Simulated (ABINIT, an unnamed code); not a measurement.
# Diamond (Fd-3m, 2 atoms a cell): G0W0 with ABINIT, start to end, part 2 of 3

Aim: the G0W0 gap of Diamond (Fd-3m, 2 atoms a cell) on LDA, step by step.

ABINIT 10.8.3.22 (patched build); LDA and many-body steps on it, plane waves. Known limits of the many-body steps: not at the basis limit; coarse k mesh.

So far. Step 2 (Ground state): The gap is indirect, with the least direct gap 1.38 eV higher.

**3. Bands along the symmetry lines**

Level of this step: DFT, LDA, plane waves, norm-conserving pseudopotentials (ABINIT).

Levels along a band path, at the cheap level, show where the edges lie and whether the meshes to come will hold them.

File run.abi:

```
acell 3*1.0 Angstrom
rprim 
  -0.000000000000 1.783370000000 1.783370000000
  1.783370000000 -0.000000000000 1.783370000000
  1.783370000000 1.783370000000 0.000000000000
ntypat 1
znucl 6
natom 2
typat 1 1
xred 
  -0.000000000000 0.000000000000 0.000000000000
  0.250000000000 0.250000000000 0.250000000000
pp_dirpath "pseudos"
pseudos "C.upf"
ecut 37
iscf -2
irdden 1
kptopt 0
nkpt 50
kpt 
  0.00000000 0.00000000 0.00000000
  0.06250000 0.00000000 0.06250000
  0.12500000 0.00000000 0.12500000
  0.18750000 0.00000000 0.18750000
  0.25000000 0.00000000 0.25000000
  0.31250000 0.00000000 0.31250000
  0.37500000 0.00000000 0.37500000
  0.43750000 0.00000000 0.43750000
  0.50000000 0.00000000 0.50000000
  0.51562500 0.03125000 0.51562500
  0.53125000 0.06250000 0.53125000
  0.54687500 0.09375000 0.54687500
  0.56250000 0.12500000 0.56250000
  0.57812500 0.15625000 0.57812500
  0.59375000 0.18750000 0.59375000
  0.60937500 0.21875000 0.60937500
  0.62500000 0.25000000 0.62500000
  0.37500000 0.37500000 0.75000000
  0.32812500 0.32812500 0.65625000
  0.28125000 0.28125000 0.56250000
  0.23437500 0.23437500 0.46875000
  0.18750000 0.18750000 0.37500000
  0.14062500 0.14062500 0.28125000
  0.09375000 0.09375000 0.18750000
  0.04687500 0.04687500 0.09375000
  0.00000000 0.00000000 0.00000000
  0.06250000 0.06250000 0.06250000
  0.12500000 0.12500000 0.12500000
  0.18750000 0.18750000 0.18750000
  0.25000000 0.25000000 0.25000000
  0.31250000 0.31250000 0.31250000
  0.37500000 0.37500000 0.37500000
  0.43750000 0.43750000 0.43750000
  0.50000000 0.50000000 0.50000000
  0.50000000 0.46875000 0.53125000
  0.50000000 0.43750000 0.56250000
  0.50000000 0.40625000 0.59375000
  0.50000000 0.37500000 0.62500000
  0.50000000 0.34375000 0.65625000
  0.50000000 0.31250000 0.68750000
  0.50000000 0.28125000 0.71875000
  0.50000000 0.25000000 0.75000000
  0.50000000 0.21875000 0.71875000
  0.50000000 0.18750000 0.68750000
  0.50000000 0.15625000 0.65625000
  0.50000000 0.12500000 0.62500000
  0.50000000 0.09375000 0.59375000
  0.50000000 0.06250000 0.56250000
  0.50000000 0.03125000 0.53125000
  0.50000000 0.00000000 0.50000000
istwfk *1
nband 11
nbdbuf 2
tolwfr 1e-08
nstep 40
prtwf 0
prtvol 0
indata_prefix "in"
outdata_prefix "out"
tmpdata_prefix "tmp"
```

Command:

```console
> abinit run.abi > log
```

Numbers of over 12 decimals in the logs are rounded to 6 here.

The log of the run:

```text
.Version 10.8.3.22 of ABINIT. v10.8.2 released Aug 2026.

 Symmetries : space group Fd -3 m (#227); Bravais cF (face-center cubic)
[... echo of the input left out ...]
== DATASET  1 ==================================================================
-   mpi_nproc: 1, omp_nthreads: -1 (-1 if OMP is not activated)

--- !DatasetInfo
iteration_state: {dtset: 1, }
dimensions: {natom: 2, nkpt: 50, mband: 11, nsppol: 1, nspinor: 1, nspden: 1, mpw: 869, }
cutoff_energies: {ecut:  37.0, pawecutdg:  -1.0, }
electrons: {nelect:   8.00000000E+00, charge:   0.00000000E+00, occopt:   1.00000000E+00, tsmear:   1.00000000E-02, }

 Real(R)+Recip(G) space primitive vectors, cartesian coordinates (Bohr,Bohr^-1):
 R(1)=  0.0000000  3.3700809  3.3700809  G(1)= -0.1483644  0.1483644  0.1483644
 R(2)=  3.3700809  0.0000000  3.3700809  G(2)=  0.1483644 -0.1483644  0.1483644
 R(3)=  3.3700809  3.3700809  0.0000000  G(3)=  0.1483644  0.1483644 -0.1483644
 Unit cell volume ucvol=  7.6551017E+01 bohr^3
 Angles (23,13,12)=  6.00000000E+01  6.00000000E+01  6.00000000E+01 degrees

 getcut: wavevector=  0.0000  0.0000  0.0000  ngfft=  30  30  30
         ecut(hartree)=     37.000   => boxcut(ratio)=   2.30135

 getcut : COMMENT -
  Note that boxcut > 2.2 ; recall that boxcut=Gcut(box)/Gcut(sphere) = 2
  is sufficient for exact treatment of convolution.
  Such a large boxcut is a waste : you could raise ecut
  e.g. ecut=   48.989798 Hartrees makes boxcut=2

--- Pseudopotential description ------------------------------------------------
- C Generated using ONCVPSP code by D. R. Hamann
-  6.00000   4.00000  180309                  znucl, zion, pspdat
12 -1012 1 -1 1234                            pspcod,pspxc,lmax,lloc,mmax
     nproj     2     2
  pspatm : epsatm=    4.35103003
         --- l  ekb(1:nproj) -->
             0    6.431505    0.400560
             1   -4.185684   -0.892924
 pspatm: atomic psp has been read  and splines computed

--------------------------------------------------------------------------------

================================================================================
 prteigrs : about to open file out_EIG
 Non-SCF case, kpt    1 (  0.00000  0.00000  0.00000), residuals and eigenvalues=
  1.01E-09  2.01E-09  2.78E-09  1.61E-09  3.91E-09  4.62E-09  7.77E-09  5.68E-09
  2.62E-09  8.21E-05  5.47E-04
 -4.1574E-01  3.6879E-01  3.6879E-01  3.6879E-01  5.7315E-01  5.7315E-01
  5.7315E-01  8.6555E-01  1.0668E+00  1.3609E+00  1.3699E+00
 Non-SCF case, kpt    2 (  0.06250  0.00000  0.06250), residuals and eigenvalues=
  7.07E-10  1.03E-09  7.31E-09  2.43E-09  1.46E-09  7.74E-09  2.12E-09  3.46E-09
[...]
-4.1044E-01  3.4838E-01  3.4838E-01  3.5638E-01  5.6912E-01  5.9797E-01
  5.9797E-01  8.6808E-01  1.0758E+00  1.2349E+00  1.3772E+00
 Non-SCF case, kpt    3 (  0.12500  0.00000  0.12500), residuals and eigenvalues=
  6.87E-09  1.20E-09  6.56E-09  4.02E-09  1.91E-09  4.38E-09  4.97E-09  4.40E-09
[...]
-3.9460E-01  3.0522E-01  3.0522E-01  3.2169E-01  5.5851E-01  6.5418E-01
  6.5418E-01  8.6174E-01  1.1003E+00  1.1337E+00  1.3876E+00
[...]
Non-SCF case, kpt   49 (  0.50000  0.03125  0.53125), residuals and eigenvalues=
[...]
-9.4673E-02 -9.4673E-02  1.3364E-01  1.3364E-01  5.4914E-01  5.4914E-01
  9.7696E-01  9.7696E-01  1.2075E+00  1.2075E+00  1.5512E+00
 Non-SCF case, kpt   50 (  0.50000  0.00000  0.50000), residuals and eigenvalues=
[...]
-9.5552E-02 -9.5552E-02  1.3663E-01  1.3663E-01  5.4369E-01  5.4369E-01
  9.7942E-01  9.7942E-01  1.2106E+00  1.2106E+00  1.5571E+00

--- !ResultsGS
iteration_state: {dtset: 1, }
comment   : Summary of ground state results
lattice_vectors:
- [ -0.0000000,   3.3700809,   3.3700809, ]
- [  3.3700809,  -0.0000000,   3.3700809, ]
- [  3.3700809,   3.3700809,   0.0000000, ]
lattice_lengths: [   4.76601,    4.76601,    4.76601, ]
lattice_angles: [ 60.000,  60.000,  60.000, ] # degrees, (23, 13, 12)
lattice_volume:   7.6551017E+01
convergence: {deltae:  0.000E+00, res2:  0.000E+00, residm:  9.912E-09, diffor:  0.000E+00, }
etotal    :  -1.20638261E+01
entropy   :   0.00000000E+00
fermie    :   3.68790911E-01
cartesian_stress_tensor: null
pressure_GPa: null
xred      :
- [  0.0000E+00,   0.0000E+00,   0.0000E+00,  C]
- [  2.5000E-01,   2.5000E-01,   2.5000E-01,  C]
cartesian_forces: null
force_length_stats: {min: null, max: null, mean: null, }

 Integrated electronic density in atomic spheres:
 ------------------------------------------------
 Atom  Sphere_radius  Integrated_density
[...]
================================================================================

 ----iterations are completed or convergence reached----

 Mean square residual over all n,k,spin=   37.366E-10; max=  99.124E-10
 reduced coordinates (array xred) for    2 atoms
[...]
cartesian coordinates (angstrom) at end:
    1      0.000000     0.000000     0.000000
    2      0.891685     0.891685     0.891685
 length scales=  1.889726125908  1.889726125908  1.889726125908 bohr
              =  1.000000000000  1.000000000000  1.000000000000 angstroms
 prteigrs : about to open file out_EIG
 Eigenvalues (hartree) for nkpt=  50  k points:
 kpt#   1, nband= 11, wtk=  1.00000, kpt=  0.0000  0.0000  0.0000 (reduced coord)
[...]
kpt#   2, nband= 11, wtk=  1.00000, kpt=  0.0625  0.0000  0.0625 (reduced coord)
[...]
kpt#   3, nband= 11, wtk=  1.00000, kpt=  0.1250  0.0000  0.1250 (reduced coord)
[...]
kpt#  49, nband= 11, wtk=  1.00000, kpt=  0.5000  0.0313  0.5313 (reduced coord)
  -0.09467   -0.09467    0.13364    0.13364    0.54914    0.54914    0.97696    0.97696
   1.20749    1.20749    1.55122
 kpt#  50, nband= 11, wtk=  1.00000, kpt=  0.5000  0.0000  0.5000 (reduced coord)
  -0.09555   -0.09555    0.13663    0.13663    0.54369    0.54369    0.97942    0.97942
   1.21064    1.21064    1.55712

== END DATASET(S) ==============================================================
================================================================================

 -outvars: echo values of variables after computation  --------
            nband          11
             nkpt          50
          spgroup         227
 [... the other variables as echoed above ...]

 Calculation completed.
```

Numbers from this step:

| Quantity | Value |
| --- | --- |
| gap | 4.142 eV |
| k of the valence top | 0, 0, 0 |
| k of the conduction bottom | 0.375, 0, 0.375 |
| least direct gap | 5.561 eV |

The gap is 4.142 eV, −0.036 eV from the run before at this level.

Electronic bands along the path, in eV, zero at the top of the highest filled band; v1 is the highest filled band, c1 the lowest empty one:

| point | v4 | v3 | v2 | v1 | c1 | c2 | c3 | c4 |
| --- | --- | --- | --- | --- | --- | --- | --- | --- |
| Γ | -21.35 | 0.00 | 0.00 | 0.00 | 5.56 | 5.56 | 5.56 | 13.52 |
| halfway | -19.07 | -4.41 | -4.13 | -4.13 | 4.44 | 10.24 | 11.51 | 11.51 |
| X | -12.64 | -12.64 | -6.32 | -6.32 | 4.76 | 4.76 | 16.62 | 16.62 |
| halfway | -12.54 | -12.38 | -7.60 | -6.08 | 4.99 | 6.65 | 15.95 | 16.29 |
| U | -12.79 | -11.61 | -9.38 | -5.38 | 5.67 | 10.70 | 14.24 | 15.52 |
| jump to K | -12.79 | -11.61 | -9.38 | -5.38 | 5.67 | 10.70 | 14.24 | 15.52 |
| halfway | -18.79 | -6.44 | -5.57 | -1.75 | 8.11 | 8.65 | 10.02 | 13.63 |
| Γ | -21.35 | 0.00 | 0.00 | 0.00 | 5.56 | 5.56 | 5.56 | 13.52 |
| halfway | -19.63 | -6.55 | -1.75 | -1.75 | 7.75 | 7.75 | 8.22 | 14.56 |
| L | -15.51 | -13.39 | -2.81 | -2.81 | 8.43 | 8.43 | 9.04 | 15.40 |
| halfway | -14.50 | -12.36 | -6.28 | -4.71 | 8.22 | 9.49 | 13.04 | 14.72 |
| W | -11.80 | -11.80 | -8.38 | -8.38 | 10.50 | 10.50 | 12.35 | 12.35 |
| halfway | -12.28 | -12.28 | -7.34 | -7.34 | 6.85 | 6.85 | 15.43 | 15.43 |
| X | -12.64 | -12.64 | -6.32 | -6.32 | 4.76 | 4.76 | 16.62 | 16.62 |

The electronic bands as a text plot (rows in eV, shown from -8.0 to 10.1 only):

```
    9.8 |    +           +    +++                     ++ + +
    9.0 |                       +              +++++++  +   +
    8.3 |       ++            +++++         ++++++++++++
    7.5 |  ++           +   ++     ++      ++
    6.7 |         +    +   +     ++      ++                  +
    6.0 | +               +        +++  +                     +
    5.2 |++++      ++ ++++            ++                       ++
    4.5 |    ++++++++++
    3.7 |
    3.0 |
    2.2 |
    1.4 |
    0.7 |
   -0.1 |**                        ******
   -0.8 | *                      **  *  ***
   -1.6 |  **                   *          **
   -2.3 |    *                **   **    **  ***
   -3.1 |    *                                  *****
   -3.8 |     **            **   **                 **
   -4.6 |     **           *     **        *          *
   -5.4 |       **       **     *                    * *
   -6.1 |       *********       *                     *         *
   -6.9 |             *       **            *           *     **
   -7.6 |              *                               * *   *
         Γ           X  U|K            Γ         L        W     X
```

**4. Empty states on the mesh, 6×6×6 mesh, 29 bands**

The sums over transitions need many empty states on a uniform mesh; this step solves for them.

File run.abi:

```
acell 3*1.0 Angstrom
rprim 
  -0.000000000000 1.783370000000 1.783370000000
  1.783370000000 -0.000000000000 1.783370000000
  1.783370000000 1.783370000000 0.000000000000
ntypat 1
znucl 6
natom 2
typat 1 1
xred 
  -0.000000000000 0.000000000000 0.000000000000
  0.250000000000 0.250000000000 0.250000000000
pp_dirpath "pseudos"
pseudos "C.upf"
ecut 37
ngkpt 6 6 6
nshiftk 1
shiftk 0 0 0
kptopt 1
chksymbreak 0
iscf -2
irdden 1
istwfk *1
nband 29
nbdbuf 4
tolwfr 1e-09
nstep 60
prtvol 0
indata_prefix "in"
outdata_prefix "out"
tmpdata_prefix "tmp"
```

Command:

```console
> abinit run.abi > log
```

The log of the run:

```text
.Version 10.8.3.22 of ABINIT. v10.8.2 released Aug 2026.

 Symmetries : space group Fd -3 m (#227); Bravais cF (face-center cubic)
[... echo of the input left out ...]
== DATASET  1 ==================================================================
-   mpi_nproc: 1, omp_nthreads: -1 (-1 if OMP is not activated)

--- !DatasetInfo
iteration_state: {dtset: 1, }
dimensions: {natom: 2, nkpt: 16, mband: 29, nsppol: 1, nspinor: 1, nspden: 1, mpw: 869, }
cutoff_energies: {ecut:  37.0, pawecutdg:  -1.0, }
electrons: {nelect:   8.00000000E+00, charge:   0.00000000E+00, occopt:   1.00000000E+00, tsmear:   1.00000000E-02, }

 Real(R)+Recip(G) space primitive vectors, cartesian coordinates (Bohr,Bohr^-1):
 R(1)=  0.0000000  3.3700809  3.3700809  G(1)= -0.1483644  0.1483644  0.1483644
 R(2)=  3.3700809  0.0000000  3.3700809  G(2)=  0.1483644 -0.1483644  0.1483644
 R(3)=  3.3700809  3.3700809  0.0000000  G(3)=  0.1483644  0.1483644 -0.1483644
 Unit cell volume ucvol=  7.6551017E+01 bohr^3
 Angles (23,13,12)=  6.00000000E+01  6.00000000E+01  6.00000000E+01 degrees

 getcut: wavevector=  0.0000  0.0000  0.0000  ngfft=  30  30  30
         ecut(hartree)=     37.000   => boxcut(ratio)=   2.30135

 getcut : COMMENT -
  Note that boxcut > 2.2 ; recall that boxcut=Gcut(box)/Gcut(sphere) = 2
  is sufficient for exact treatment of convolution.
  Such a large boxcut is a waste : you could raise ecut
  e.g. ecut=   48.989798 Hartrees makes boxcut=2

--- Pseudopotential description ------------------------------------------------
- C Generated using ONCVPSP code by D. R. Hamann
-  6.00000   4.00000  180309                  znucl, zion, pspdat
12 -1012 1 -1 1234                            pspcod,pspxc,lmax,lloc,mmax
     nproj     2     2
  pspatm : epsatm=    4.35103003
         --- l  ekb(1:nproj) -->
             0    6.431505    0.400560
             1   -4.185684   -0.892924
 pspatm: atomic psp has been read  and splines computed

--------------------------------------------------------------------------------

================================================================================
 prteigrs : about to open file out_EIG
 Non-SCF case, kpt    1 (  0.00000  0.00000  0.00000), residuals and eigenvalues=
  1.65E-11  1.24E-10  2.05E-10  5.57E-10  5.79E-11  7.26E-11  6.77E-10  1.87E-10
  7.74E-10  3.73E-11  1.25E-10  8.00E-11  7.39E-11  1.39E-10  4.50E-10  4.69E-11
  1.09E-10  9.55E-10  3.03E-10  4.70E-10  3.15E-10  2.02E-10  3.67E-10  1.98E-10
  4.90E-10  3.21E-10  2.33E-10  2.09E-09  1.32E-07
 -4.1574E-01  3.6879E-01  3.6879E-01  3.6879E-01  5.7315E-01  5.7315E-01
  5.7315E-01  8.6555E-01  1.0668E+00  1.3603E+00  1.3603E+00  1.3748E+00
  1.3748E+00  1.3748E+00  1.6300E+00  2.0909E+00  2.0909E+00  2.0909E+00
  2.8771E+00  2.8771E+00  2.8771E+00  3.0359E+00  3.0359E+00  3.1137E+00
  3.1137E+00  3.1137E+00  3.2596E+00  3.2596E+00  3.2596E+00
 prteigrs : prtvol=0 or 1, do not print more k-points.

--- !ResultsGS
iteration_state: {dtset: 1, }
comment   : Summary of ground state results
lattice_vectors:
- [ -0.0000000,   3.3700809,   3.3700809, ]
- [  3.3700809,  -0.0000000,   3.3700809, ]
- [  3.3700809,   3.3700809,   0.0000000, ]
lattice_lengths: [   4.76601,    4.76601,    4.76601, ]
lattice_angles: [ 60.000,  60.000,  60.000, ] # degrees, (23, 13, 12)
lattice_volume:   7.6551017E+01
convergence: {deltae:  0.000E+00, res2:  0.000E+00, residm:  9.752E-10, diffor:  0.000E+00, }
etotal    :  -1.20638261E+01
entropy   :   0.00000000E+00
fermie    :   3.68790911E-01
cartesian_stress_tensor: null
pressure_GPa: null
xred      :
- [  0.0000E+00,   0.0000E+00,   0.0000E+00,  C]
- [  2.5000E-01,   2.5000E-01,   2.5000E-01,  C]
cartesian_forces: null
force_length_stats: {min: null, max: null, mean: null, }

 Integrated electronic density in atomic spheres:
 ------------------------------------------------
 Atom  Sphere_radius  Integrated_density
    1        2.00000          4.69161343
    2        2.00000          4.65376417
================================================================================

 ----iterations are completed or convergence reached----

 Mean square residual over all n,k,spin=   30.760E-11; max=  97.515E-11
 reduced coordinates (array xred) for    2 atoms
       0.000000000000      0.000000000000      0.000000000000
       0.250000000000      0.250000000000      0.250000000000

 cartesian coordinates (angstrom) at end:
    1      0.000000     0.000000     0.000000
    2      0.891685     0.891685     0.891685
 length scales=  1.889726125908  1.889726125908  1.889726125908 bohr
              =  1.000000000000  1.000000000000  1.000000000000 angstroms
 prteigrs : about to open file out_EIG
 Eigenvalues (hartree) for nkpt=  16  k points:
 kpt#   1, nband= 29, wtk=  0.00463, kpt=  0.0000  0.0000  0.0000 (reduced coord)
  -0.41574    0.36879    0.36879    0.36879    0.57315    0.57315    0.57315    0.86555
   1.06680    1.36034    1.36034    1.37476    1.37476    1.37476    1.62998    2.09089
   2.09089    2.09089    2.87710    2.87710    2.87710    3.03591    3.03591    3.11370
   3.11370    3.11370    3.25956    3.25956    3.25956
 prteigrs : prtvol=0 or 1, do not print more k-points.

== END DATASET(S) ==============================================================
================================================================================

 -outvars: echo values of variables after computation  --------
            nband          29
             nkpt          16
          spgroup         227
 [... the other variables as echoed above ...]

 Calculation completed.
```

This step gave:

```
gap                                                           : 4.162 eV
k of the valence top                                          : 0, 0, 0
k of the conduction bottom                                    : 0.3333, 0.3333, 0
least direct gap                                              : 5.561 eV
k points computed                                             : 16
lowest point of the top converged band, above the valence top : 67.3667 eV
```

On this mesh the gap is 4.162 eV.

(Continued in part 3 of 3.)

[Paths, hosts, dates, memory and timing lines, banners, echoed tables and standing remarks are left out of the program output.]

[Logs are printed without paths, hosts, clocks, repeated set-up lines and the standing remarks that a program may print on its own settings, such as how far it seeks lower states.]

[Runs of the session that timed out or met a known fault of the program may be left out.]

[Hosts, paths, dates, database ids (printed as entryN), source tags and the programs' standing remarks are cut or masked in the printed files.]

[G0W0 gaps are taken among the corrected bands and points alone; a level outside them can change the order at an edge.]

[Where the unnamed code stands beside ABINIT at settings called matched, ABINIT's density can come from a denser mesh and the files from another edition; pairs whose starting gaps differed by over 0.03 eV were left out, so agreement reads better than it is.]
